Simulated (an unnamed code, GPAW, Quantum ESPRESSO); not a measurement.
# Bands by layer and vacuum level of monolayer Al5BiN4, part 2 of 5

Aim: the bands that angle-resolved photoemission would see on monolayer Al5BiN4, and the vacuum level. Spin–orbit coupling is left out of the bands unless a step names it.

unnamed code, Quantum ESPRESSO 7.5 and GPAW 26.7.0; DFT, PBEsol, plane-wave PAW, default files, scalar-relativistic (the session's first sound run).

So far. Step 2 (The crystal that the slab is cut from): The run ends at a pressure of -3.40 GPa, with forces up to 0.12 eV/Å.

**3. Relaxation**

System of this step: Al5BiN4. The cell holds 10 atoms: 5 Al, 4 N and 1 Bi. Its edges and angles: a = 3.140 Å, b = 3.140 Å, c = 28.019 Å, α = 90.0°, β = 90.0°, γ = 120.0°. It derives from Al5BiN4. How the cell was made: sheets cut from a layered crystal; 1 sheet. Regions: L1, 1 atom (1 Al); L2, 1 atom (1 N); L3, 1 atom (1 Al); mid, 3 atoms (2 Al and 1 N); rest, 4 atoms (2 N, 1 Al and 1 Bi). Vacuum lies along c.

Levels and vacuum steps follow bond lengths, so the atoms are relaxed first. A dipole correction cancels the field between unlike faces. A dispersion term is on.

input.yaml

```yaml
crystal:
  lattice:
    - [3.139918976, 0.0, 0.0]
    - [-1.569959488, 2.719249599, 0.0]
    - [0.0, 0.0, 28.0190143415]
  atoms:
    - { symbol: Al, position: [0.666666667, 0.333333333, 0.732324631] }
    - { symbol: "N", position: [0.666666667, 0.333333333, 0.663287149] }
    - { symbol: Al, position: [0.333333333, 0.666666667, 0.642230431] }
    - { symbol: "N", position: [0.333333333, 0.666666667, 0.573603263] }
    - { symbol: Al, position: [0.0, 0.0, 0.551772252] }
    - { symbol: "N", position: [0.0, 0.0, 0.483071211] }
    - { symbol: Al, position: [0.666666667, 0.333333333, 0.461195659] }
    - { symbol: "N", position: [0.666666667, 0.333333333, 0.392416667] }
    - { symbol: Al, position: [0.333333333, 0.666666667, 0.370106183] }
    - { symbol: Bi, position: [0.333333333, 0.666666667, 0.267675369] }
kpoints:
  mp_grid: { grid: [12, 12, 1] }
scf:
  occupations: { method: fermi_dirac, width: 0.05 }
  n_extra_bands: 10
hamiltonian:
  xc: pbesol
  pseudopotentials: { kind: paw }
  dispersion: d3bj
output:
  forces: true
  write_potential: true
  volumetric_format: []
efield:
  axis: 3
  dipole_correction: true
relax:
  f_tol: 0.03
  max_steps: 45
  cell: { fix: [c, alpha, beta] }
```

Run with:

```sh
$ dft run input.yaml --threads 4 --pin off --max-ram 12288MiB --backend cpu --events-out ev --progress --plain --runs-dir out
```

Numbers of over 12 decimals in the logs are rounded to 6 here.

The program printed:

```text
[...]
Crystal: 10 atoms, lattice volume = 239.233 Å³
Basis set: ecut = 420 eV, 4665 PW (Γ), exchange–correlation on 48×48×384 points (8 copies of the dense FFT grid, shifted against one another)
Bands: 35, of which v1, the nominal top of the filled ones, is band 25 counted from 1 (24 counted from 0)
Symmetry: 6 space group operations
[...]
k-points: 19 of 144 (time reversal used)
[...]
SCF iter   1: F=—  HF=-16390.868371 eV  |F-HF|=—  |Δ(HF+E_count)|=         —  Δρ=7.32e-3  dr2=4.73e-1  ethr=1.77e-3  p=0.001 e·Å  D=1.02e-3 V/Å  ΔV_dip=-0.03 eV  dr2_dipole=1.56e-1  V_vac-E_F(+/−)=4.16/4.20 eV  ⟨swp⟩=9.6  Hψ=3982  notcnv=0  defer=18
efield: sawtooth ramp at fractional position 0.9500 (placed from the atoms, in the widest stretch of the axis that holds none; the zero of the levels goes with the place), width 0.1000; the density the first Hamiltonian is built on has a dipole p = 0.001 e·Å; the dipole correction subtracts the counter field D = 1.02e-3 V/Å, which shifts the + side's vacuum level by -0.03 eV against the − side's; the planar-averaged density in the ramp window peaks in size at 1.6e-4 e/Å³
[...]
SCF iter   2: F=—  HF=-16390.959506 eV  |F-HF|=—  |Δ(HF+E_count)|=   9.11e-2  Δρ=1.24e-2  dr2=7.59e-1  ethr=9.46e-4  p=0.029 e·Å  D=2.18e-2 V/Å  ΔV_dip=-0.61 eV  dr2_dipole=6.24e-2  V_vac-E_F(+/−)=4.11/4.72 eV  ⟨swp⟩=3.7  Hψ=1458  notcnv=0  defer=56
[...]
SCF iter   9: F=-16390.806623 eV  HF=-16390.806623 eV  |F-HF|=2.84e-8  |Δ(HF+E_count)|=   3.64e-7  Δρ=4.19e-6  dr2=6.16e-8  ethr=2.00e-10  p=0.013 e·Å  D=9.92e-3 V/Å  ΔV_dip=-0.28 eV  dr2_dipole=3.46e-9  V_vac-E_F(+/−)=4.10/4.38 eV  ⟨swp⟩=11.9  Hψ=5468  notcnv=0
SCF 1 converged in 9 iterations: F = -16390.806623 eV  dr2 = 6.16e-8
[...]
relax step   1: F+E_penalty+E_count = -16390.80662264 eV  Δ(F+E_penalty+E_count) = +0.000e0 eV  max|allowed force component| = 4.093e-1 eV/Å  Δτ_max = 0.0000 Å  P = -3.323 GPa  Ω = 239.233 Å³  fix = [c, alpha, beta]  reactions: c -3.331 GPa  (9 SCF iters, dr2 threshold 1.00e-7 eV, accepted)
Crystal: 10 atoms, lattice volume = 234.310 Å³
Basis set: ecut = 420 eV, 4521 PW (Γ), exchange–correlation on 48×48×384 points (8 copies of the dense FFT grid, shifted against one another)
[...]
iter 1 solved again at ethr=2.14e-4 eV; its pass at ethr=3.10e-3 eV (dr2=1.07e-1 eV) is discarded
SCF iter   1: F=—  HF=-16390.891380 eV  |F-HF|=—  |Δ(HF+E_count)|=         —  Δρ=5.51e-3  dr2=1.09e-1  ethr=2.14e-4  p=0.013 e·Å  D=9.92e-3 V/Å  ΔV_dip=-0.28 eV  dr2_dipole=1.27e-3  V_vac-E_F(+/−)=4.18/4.46 eV  ⟨swp⟩=3.3  Hψ=4008  notcnv=0
efield: sawtooth ramp at fractional position 0.9500 (handed on by an earlier solve), width 0.1000; the density the first Hamiltonian is built on has a dipole p = 0.013 e·Å; the dipole correction subtracts the counter field D = 9.92e-3 V/Å, which shifts the + side's vacuum level by -0.28 eV against the − side's; the planar-averaged density in the ramp window peaks in size at 4.5e-6 e/Å³
[...]
SCF iter   2: F=—  HF=-16390.920143 eV  |F-HF|=—  |Δ(HF+E_count)|=   2.88e-2  Δρ=6.74e-3  dr2=2.81e-1  ethr=2.14e-4  p=0.008 e·Å  D=6.51e-3 V/Å  ΔV_dip=-0.18 eV  dr2_dipole=1.54e-3  V_vac-E_F(+/−)=4.01/4.20 eV  ⟨swp⟩=5.2  Hψ=1834  notcnv=0  defer=22  recentre
[...]
SCF iter   7: F=-16390.866235 eV  HF=-16390.866235 eV  |F-HF|=2.55e-8  |Δ(HF+E_count)|=   4.70e-7  Δρ=1.64e-5  dr2=6.71e-7  ethr=2.00e-9  p=0.016 e·Å  D=1.20e-2 V/Å  ΔV_dip=-0.34 eV  dr2_dipole=1.72e-8  V_vac-E_F(+/−)=4.10/4.43 eV  ⟨swp⟩=12.9  Hψ=5919  notcnv=0
SCF 2 converged in 7 iterations: F = -16390.866235 eV  dr2 = 6.71e-7
relax step   2: F+E_penalty+E_count = -16390.86623538 eV  Δ(F+E_penalty+E_count) = -5.961e-2 eV  max|allowed force component| = 8.911e-1 eV/Å  Δτ_max = 0.1859 Å  P = -0.789 GPa  Ω = 234.310 Å³  energy of the carried Pulay correction = +5.884e-3 eV  fix = [c, alpha, beta]  reactions: c -0.337 GPa  (7 SCF iters, dr2 threshold 1.00e-6 eV, accepted)
Crystal: 10 atoms, lattice volume = 232.499 Å³
Basis set: ecut = 420 eV, 4497 PW (Γ), exchange–correlation on 48×48×384 points (8 copies of the dense FFT grid, shifted against one another)
[...]
SCF iter   7: F=-16390.927724 eV  HF=-16390.927724 eV  |F-HF|=4.28e-7  |Δ(HF+E_count)|=   6.11e-7  Δρ=1.21e-5  dr2=8.40e-7  ethr=2.00e-9  p=0.008 e·Å  D=5.98e-3 V/Å  ΔV_dip=-0.17 eV  dr2_dipole=9.39e-10  V_vac-E_F(+/−)=4.07/4.24 eV  ⟨swp⟩=12.4  Hψ=5690  notcnv=0
SCF 3 converged in 7 iterations: F = -16390.927724 eV  dr2 = 8.40e-7
relax step   3: F+E_penalty+E_count = -16390.92772401 eV  Δ(F+E_penalty+E_count) = -6.149e-2 eV  max|allowed force component| = 6.721e-2 eV/Å  Δτ_max = 0.0839 Å  P = -0.167 GPa  Ω = 232.499 Å³  energy of the carried Pulay correction = +8.080e-3 eV  fix = [c, alpha, beta]  reactions: c -0.535 GPa  (7 SCF iters, dr2 threshold 1.00e-6 eV, accepted)
[...]
relax step   4: F+E_penalty+E_count = -16390.92868311 eV  Δ(F+E_penalty+E_count) = -9.591e-4 eV  max|allowed force component| = 2.676e-2 eV/Å  Δτ_max = 0.0224 Å  P = +0.002 GPa  Ω = 232.672 Å³  energy of the carried Pulay correction = +7.870e-3 eV  fix = [c, alpha, beta]  reactions: c +0.011 GPa  (7 SCF iters, dr2 threshold 2.82e-7 eV, accepted)
[...]
relax step   5: F+E_penalty+E_count = -16390.92209653 eV  Δ(F+E_penalty+E_count) = +6.587e-3 eV  max|allowed force component| = 2.646e-2 eV/Å  Δτ_max = 0.0000 Å  P = -0.049 GPa  Ω = 232.672 Å³  fix = [c, alpha, beta]  reactions: c -0.019 GPa  stress off target by 6.31e-2 GPa on what of the cell is left free  SCF on the basis re-selected at this cell (its energy is not comparable with the rows above)  (7 SCF iters)
[...]
relax step   6: F+E_penalty+E_count = -16390.92241304 eV  Δ(F+E_penalty+E_count) = -3.165e-4 eV  max|allowed force component| = 6.795e-3 eV/Å  Δτ_max = 0.0026 Å  P = +0.006 GPa  Ω = 232.482 Å³  energy of the carried Pulay correction = +2.297e-4 eV  fix = [c, alpha, beta]  reactions: c -0.017 GPa  (7 SCF iters, dr2 threshold 9.94e-9 eV, accepted)
[...]
SCF iter   1: F=—  HF=-16390.922159 eV  |F-HF|=—  |Δ(HF+E_count)|=         —  Δρ=5.26e-6  dr2=4.59e-8  ethr=6.10e-7  p=0.008 e·Å  D=6.24e-3 V/Å  ΔV_dip=-0.17 eV  dr2_dipole=1.34e-8  V_vac-E_F(+/−)=4.07/4.25 eV  ⟨swp⟩=4.0  Hψ=6318  notcnv=0
[...]
eigensolver tolerance schedule: the retry pair's looser diagonalisation over-reported the residual by 6640.16 of it (diagonalisation noise at an unbounded share of the residual, at the tolerance the schedule requests for it); recorded, not acted on — ethr = c·dr2/N_el stays at c = 1.0e-1
[...]
SCF iter   2: F=—  HF=-16390.922197 eV  |F-HF|=—  |Δ(HF+E_count)|=   3.85e-5  Δρ=6.79e-6  dr2=1.85e-7  ethr=9.18e-11  p=0.008 e·Å  D=6.25e-3 V/Å  ΔV_dip=-0.18 eV  dr2_dipole=9.47e-9  V_vac-E_F(+/−)=4.07/4.25 eV  ⟨swp⟩=4.7  Hψ=2142  notcnv=0
[...]
SCF iter   8: F=-16390.922197 eV  HF=-16390.922197 eV  |F-HF|=3.64e-12  |Δ(HF+E_count)|=  3.64e-11  Δρ=5.84e-8  dr2=7.48e-12  ethr=1.00e-12  p=0.008 e·Å  D=6.25e-3 V/Å  ΔV_dip=-0.17 eV  dr2_dipole=1.74e-12  V_vac-E_F(+/−)=4.07/4.25 eV  ⟨swp⟩=10.7  Hψ=3951  notcnv=0
SCF 7 converged in 8 iterations: F = -16390.922197 eV  dr2 = 7.48e-12
relax step   7: F+E_penalty+E_count = -16390.92219711 eV  Δ(F+E_penalty+E_count) = +2.159e-4 eV  max|allowed force component| = 6.797e-3 eV/Å  Δτ_max = 0.0000 Å  P = +0.005 GPa  Ω = 232.482 Å³  fix = [c, alpha, beta]  reactions: c -0.018 GPa  stress off target by 1.68e-2 GPa on what of the cell is left free  SCF on the basis re-selected at this cell (its energy is not comparable with the rows above)  (8 SCF iters)
[...]
WARN: The output density's exchange-correlation potential varies sharply where the density is thin. Do not read a vacuum level from v_tot or v_xc, or from such a field of the output density. On a cell that repeats whose density bears no net charge and no dipole along the vacuum's axis use v_es (v_loc + v_h of the components); under efield.dipole_correction with no amplitude use v_es + v_field, which holds any externa [...]
SCF converged after 8 iterations
Free energy (F): -16390.922197 eV
[...]
Internal energy: -16390.915137 eV  (E = F + TS)
E sigma→0 (E₀):  -16390.918667 eV
Entropy (-TS):   -0.007060 eV (-0.706 meV/atom)
Fermi energy:    3.600359 eV
Dipole field:    D = 0.006247 V/Å  (p = 0.008026 e·Å, saw-weighted, corrected)
Work function:   Φ+ = 4.0726 eV   Φ− = 4.2476 eV
Levels:          The Fermi level and band energies are counted from a zero that moves with the ramp; work functions are not
[...]
--- Forces (eV/Å), atoms counted from 1 ---
  atom   1  Al    -0.00000000    -0.00000000    -0.00163790
  atom   2  N     -0.00000000     0.00000000     0.00679851
  atom   3  Al     0.00000000     0.00000000    -0.00653989
  atom   4  N     -0.00000000    -0.00000000     0.00583830
  atom   5  Al     0.00000000     0.00000000    -0.00585967
  atom   6  N     -0.00000000    -0.00000000     0.00566685
  atom   7  Al     0.00000000     0.00000000    -0.00541061
  atom   8  N      0.00000000    -0.00000000     0.00463195
  atom   9  Al     0.00000000     0.00000000    -0.00389937
  atom  10  Bi     0.00000000    -0.00000000     0.00042304
  max |Σ_I F_I| component: 1.12e-5 eV/Å
--- Stress (GPa, compression-positive) ---
        0.016832      -0.000000      -0.000000
       -0.000000       0.016832       0.000000
       -0.000000      -0.000000      -0.017662
  P = ⅓ Tr σ = 0.0053 GPa (0.053 kbar)
--- Band table (eV; the first three rows and the last of 19) ---
  k-point 0: bands = [... 21 lower, 1.0135, 1.1795, 1.1795, 4.9398, 5.3008, 6.6353, 7.3616, 7.8328, ... 6 higher]
  k-point 1: bands = [... 21 lower, 0.9618, 1.0279, 1.1616, 5.2232, 5.4908, 6.8392, 7.5463, 8.0211, ... 6 higher]
  k-point 2: bands = [... 21 lower, 0.8093, 1.0758, 1.0812, 5.7363, 5.9440, 6.9266, 7.2878, 7.8824, ... 6 higher]
  k-point 18: bands = [... 21 lower, -0.1409, 0.4073, 0.5683, 3.3280, 3.6702, 3.6788, 4.6470, 6.7425, ... 6 higher]
--- Relaxed structure (5 steps of the walk, 5 accepted, 2 SCFs on fresh bases) ---
  F+E_penalty+E_count = -16390.92219711 eV   max|allowed force component| = 6.797e-3 eV/Å   (the final SCF, on the basis selected at the relaxed cell)
  cell:  # Å, volume = 232.4821 Å³
    - [3.095302, 0, 0]
    - [-1.547651, 2.680610, 0]
    - [0, 0, 28.0190143415]
  atoms:
    - { symbol: Al, position: [0.666667, 0.333333, 0.729981] }
    - { symbol: N, position: [0.666667, 0.333333, 0.661906] }
    - { symbol: Al, position: [0.333333, 0.666667, 0.640286] }
    - { symbol: N, position: [0.333333, 0.666667, 0.572803] }
    - { symbol: Al, position: [-3.391995698490923e-19, 0, 0.550745] }
    - { symbol: N, position: [0, 0, 0.483306] }
    - { symbol: Al, position: [0.666667, 0.333333, 0.461282] }
    - { symbol: N, position: [0.666667, 0.333333, 0.393849] }
    - { symbol: Al, position: [0.333333, 0.666667, 0.371422] }
    - { symbol: Bi, position: [0.333333, 0.666667, 0.272103] }
```

Elapsed: 24 s, on 4 threads of Arm Neoverse V2, shared host; peak memory 0.6 GiB; 94 s of CPU time.

The steps of the relaxation:

```csv
step,energy less that of the first step (eV),largest force component (eV/Å),pressure (GPa),volume (Å³)
1,0.0000,0.4093,-3.32,239.23
2,-0.0596,0.8911,-0.79,234.31
3,-0.1211,0.0672,-0.17,232.50
4,-0.1221,0.0268,0.00,232.67
5*,-0.1155,0.0265,-0.05,232.67
6,-0.1158,0.0068,0.01,232.48
7*,-0.1156,0.0068,0.01,232.48
```

Relaxation steps marked * repeat the geometry before them on a plane-wave basis chosen anew for their cell, so energy and pressure can jump there.

Forces are held to the 6 operations that the run works with; a distortion that breaks them can't arise in this run.

```csv
cell as run,before,after,change
a (Å),3.140,3.095,-1.4 %
b (Å),3.140,3.095,-1.4 %
```

The atoms that moved most (Å, along periodic axes as changes of fractional coordinates times the final cell, across vacuum about the mean position):

```csv
atom,dx,dy,dz,length
Bi10,0.000,0.000,0.124,0.124
Al1,0.000,0.000,-0.066,0.066
Al3,0.000,0.000,-0.054,0.054
N8,0.000,0.000,0.040,0.040
N2,0.000,0.000,-0.039,0.039
Al9,0.000,0.000,0.037,0.037
Al5,0.000,0.000,-0.029,0.029
N4,0.000,0.000,-0.022,0.022
```

Numbers from this step:

* free energy: -16390.9222 eV
* energy at zero smearing: -16390.9187 eV
* smearing term TS: 0.007060 eV
* Fermi energy: 3.600 eV
* pressure: 0.005334 GPa
* work function, upper face: 4.073 eV
* work function, lower face: 4.248 eV

The relaxation ends with a largest force component of 0.0068 eV/Å.

**4. Layer-resolved bands, DOS and potential**

The main run: bands along the zone's path, the projected DOS and the planar potential.

input.yaml

```yaml
crystal:
  lattice:
    - [3.0953019037, 0.0, 0.0]
    - [-1.5476509518, 2.680610081, 0.0]
    - [0.0, 0.0, 28.0190143415]
  atoms:
    - { symbol: Al, position: [0.6666666667, 0.3333333333, 0.7299811371] }
    - { symbol: "N", position: [0.6666666667, 0.3333333333, 0.6619063767] }
    - { symbol: Al, position: [0.3333333333, 0.6666666667, 0.6402860694] }
    - { symbol: "N", position: [0.3333333333, 0.6666666667, 0.5728029899] }
    - { symbol: Al, position: [0.0, 0.0, 0.5507451066] }
    - { symbol: "N", position: [0.0, 0.0, 0.4833059297] }
    - { symbol: Al, position: [0.6666666667, 0.3333333333, 0.4612816117] }
    - { symbol: "N", position: [0.6666666667, 0.3333333333, 0.3938489276] }
    - { symbol: Al, position: [0.3333333333, 0.6666666667, 0.3714221306] }
    - { symbol: Bi, position: [0.3333333333, 0.6666666667, 0.2721025356] }
kpoints:
  mp_grid: { grid: [18, 18, 1] }
scf:
  occupations: { method: fermi_dirac, width: 0.05 }
  n_extra_bands: 10
hamiltonian:
  xc: pbesol
  pseudopotentials: { kind: paw }
output:
  forces: true
  write_potential: true
  volumetric_format: []
  efg: { contact_densities: true }
  dos:
    projected: true
    de: 0.05
    e_range: [-30, 12]
    method: { smearing: { sigma: 0.15, scheme: gaussian } }
  eigenstates:
    kpoints:
      - [0.33333333, 0.33333333, 0.0]
      - [0.31666667, 0.31666667, 0.0]
      - [0.3, 0.3, 0.0]
      - [0.28333333, 0.28333333, 0.0]
      - [0.26666667, 0.26666667, 0.0]
      - [0.25, 0.25, 0.0]
      # [... 40 more points ...]
      - [0.36666667, 0.26666667, 0.0]
      - [0.35, 0.3, 0.0]
    e_range: [-8.0, 4.0]
    unfold:
      supercell_matrix: [[1, 0, 0], [0, 1, 0], [0, 0, 1]]
      layers:
        axis: 3
        edges: [0.129342, 0.393513, 0.393613, 0.606444, 0.606544, 0.872741]
efield:
  axis: 3
  dipole_correction: true
```

The program printed:

```text
[...]
Bi: output.efg is read without spin–orbit coupling, which moves field gradients at and beside such atoms by some per cent and up to a factor of two; PAW files take it under magnetization.noncollinear and magnetization.spin_orbit
[...]
Crystal: 10 atoms, lattice volume = 232.482 Å³
Basis set: ecut = 420 eV, 4497 PW (Γ), exchange–correlation on 48×48×384 points (8 copies of the dense FFT grid, shifted against one another)
Bands: 35, of which v1, the nominal top of the filled ones, is band 25 counted from 1 (24 counted from 0)
Symmetry: 6 space group operations
[...]
k-points: 37 of 324 (time reversal used)
[...]
SCF iter   1: F=—  HF=-16388.743737 eV  |F-HF|=—  |Δ(HF+E_count)|=         —  Δρ=7.52e-3  dr2=8.91e-1  ethr=1.77e-3  p=-0.004 e·Å  D=-3.24e-3 V/Å  ΔV_dip=0.09 eV  dr2_dipole=5.52e-1  V_vac-E_F(+/−)=4.10/4.03 eV  ⟨swp⟩=10.2  Hψ=8024  notcnv=0  defer=39
[...]
SCF iter  10: F=-16388.668826 eV  HF=-16388.668826 eV  |F-HF|=2.39e-8  |Δ(HF+E_count)|=   9.73e-8  Δρ=3.88e-6  dr2=4.76e-8  ethr=2.00e-10  p=0.019 e·Å  D=1.47e-2 V/Å  ΔV_dip=-0.41 eV  dr2_dipole=2.83e-10  V_vac-E_F(+/−)=4.00/4.42 eV  ⟨swp⟩=23.2  Hψ=13386  notcnv=0
SCF 1 converged in 10 iterations: F = -16388.668826 eV  dr2 = 4.76e-8
[...]
NSCF: frozen V_eff on 48 k-points
efield: sawtooth ramp at fractional position 0.9510 (kept from the solve that this one continues, or follows in the run), width 0.1000; the density the first Hamiltonian is built on has a dipole p = 0.019 e·Å; the dipole correction subtracts the counter field D = 1.47e-2 V/Å, which shifts the + side's vacuum level by -0.41 eV against the − side's; the planar-averaged density in the ramp window peaks in size at 2.4e-6 e/Å³
[...]
SCF converged after 10 iterations
Free energy (F): -16388.668826 eV
[...]
Internal energy: -16388.661460 eV  (E = F + TS)
E sigma→0 (E₀):  -16388.665143 eV
Entropy (-TS):   -0.007366 eV (-0.737 meV/atom)
Fermi energy:    3.539754 eV
Dipole field:    D = 0.014755 V/Å  (p = 0.018957 e·Å, saw-weighted, corrected)
Work function:   Φ+ = 4.0042 eV   Φ− = 4.4176 eV
[...]
--- Forces (eV/Å), atoms counted from 1 ---
  atom   1  Al     0.00000000     0.00000000     0.05637072
  atom   2  N     -0.00000000    -0.00000000     0.07254438
  atom   3  Al    -0.00000000     0.00000000     0.00367338
  atom   4  N      0.00000000     0.00000000     0.06870809
  atom   5  Al    -0.00000000     0.00000000    -0.05038039
  atom   6  N      0.00000000     0.00000000     0.06541682
  atom   7  Al    -0.00000000     0.00000000    -0.06728792
  atom   8  N      0.00000000     0.00000000     0.05696802
  atom   9  Al    -0.00000000     0.00000000    -0.08740406
  atom  10  Bi     0.00000000    -0.00000000    -0.11851391
  max |Σ_I F_I| component: 9.51e-5 eV/Å
--- PAW observables at the nuclei: V_zz in 10²¹ V/m², potentials from the cell's mean, atoms counted from 1 ---
  atom   1  Al V_zz =    -3.146097   η = 0.0000   by run symmetry: allowed
            electrostatic potential = -1224.163730 V   contact ρ = 10045.903916 e/Å³
  atom   2  N  V_zz =    +0.009282   η = 0.0000   by run symmetry: allowed
            electrostatic potential = -510.235659 V   contact ρ = 1403.076894 e/Å³
  atom   3  Al V_zz =    +0.103533   η = 0.0000   by run symmetry: allowed
            electrostatic potential = -1225.440446 V   contact ρ = 10040.077646 e/Å³
  atom   4  N  V_zz =    -0.055886   η = 0.0000   by run symmetry: allowed
            electrostatic potential = -510.364246 V   contact ρ = 1402.694225 e/Å³
  atom   5  Al V_zz =    +0.023739   η = 0.0000   by run symmetry: allowed
            electrostatic potential = -1225.532557 V   contact ρ = 10040.112462 e/Å³
  atom   6  N  V_zz =    -0.102363   η = 0.0000   by run symmetry: allowed
            electrostatic potential = -510.399587 V   contact ρ = 1402.680780 e/Å³
  atom   7  Al V_zz =    +0.163891   η = 0.0000   by run symmetry: allowed
            electrostatic potential = -1225.546629 V   contact ρ = 10040.134719 e/Å³
  atom   8  N  V_zz =    +0.132765   η = 0.0000   by run symmetry: allowed
            electrostatic potential = -510.323064 V   contact ρ = 1402.919117 e/Å³
  atom   9  Al V_zz =    +1.402893   η = 0.0000   by run symmetry: allowed
            electrostatic potential = -1225.271878 V   contact ρ = 10041.020551 e/Å³
  atom  10  Bi V_zz =  -103.121908   η = 0.0000   by run symmetry: allowed
            electrostatic potential = -17822.576990 V   contact ρ = 17883854.713336 e/Å³
--- Band table (eV; the first three rows and the last of 37) ---
  k-point 0: bands = [... 21 lower, 1.0169, 1.1790, 1.1790, 4.8843, 5.3363, 6.6296, 7.3591, 7.8172, ... 6 higher]
  k-point 1: bands = [... 21 lower, 1.0080, 1.0509, 1.1720, 5.0122, 5.4350, 6.7239, 7.4435, 7.9056, ... 6 higher]
  k-point 2: bands = [... 21 lower, 0.9214, 1.0527, 1.1399, 5.3020, 5.6935, 6.9710, 7.6675, 8.1024, ... 6 higher]
  k-point 36: bands = [... 21 lower, -0.1449, 0.5302, 0.6900, 3.4342, 3.5612, 3.5720, 4.5281, 6.8382, ... 6 higher]
```

Run time: 21 s. Hardware: 4 threads; peak memory 0.79 GiB; 79 s of CPU time.

Numbers from this step:

```yaml
free_energy: -16388.6688 eV
energy_at_zero_smearing: -16388.6651 eV
smearing_term_ts: 0.007366 eV
fermi_energy: 3.540 eV
zero_of_energy: Fermi level
share_of_occupied_states_in_no_projected_shell: 0.0065 of the occupied states in the window
dos_at_the_fermi_level: 0.8804 states/eV/cell
work_function_upper_face: 4.005 eV
work_function_lower_face: 4.418 eV
```

[end of part 2 of 5]

[Logs are printed without paths, hosts, clocks, repeated set-up lines and the standing remarks that a program may print on its own settings, such as how far it seeks lower states.]

[Hosts, paths, dates, database ids (printed as entryN), source tags and the programs' standing remarks are cut or masked in the printed files.]

[Maps of the electrostatic potential energy from the unnamed code leave out the sawtooth potential of an applied field or a dipole correction, so their vacuum need not be flat; work functions include it.]
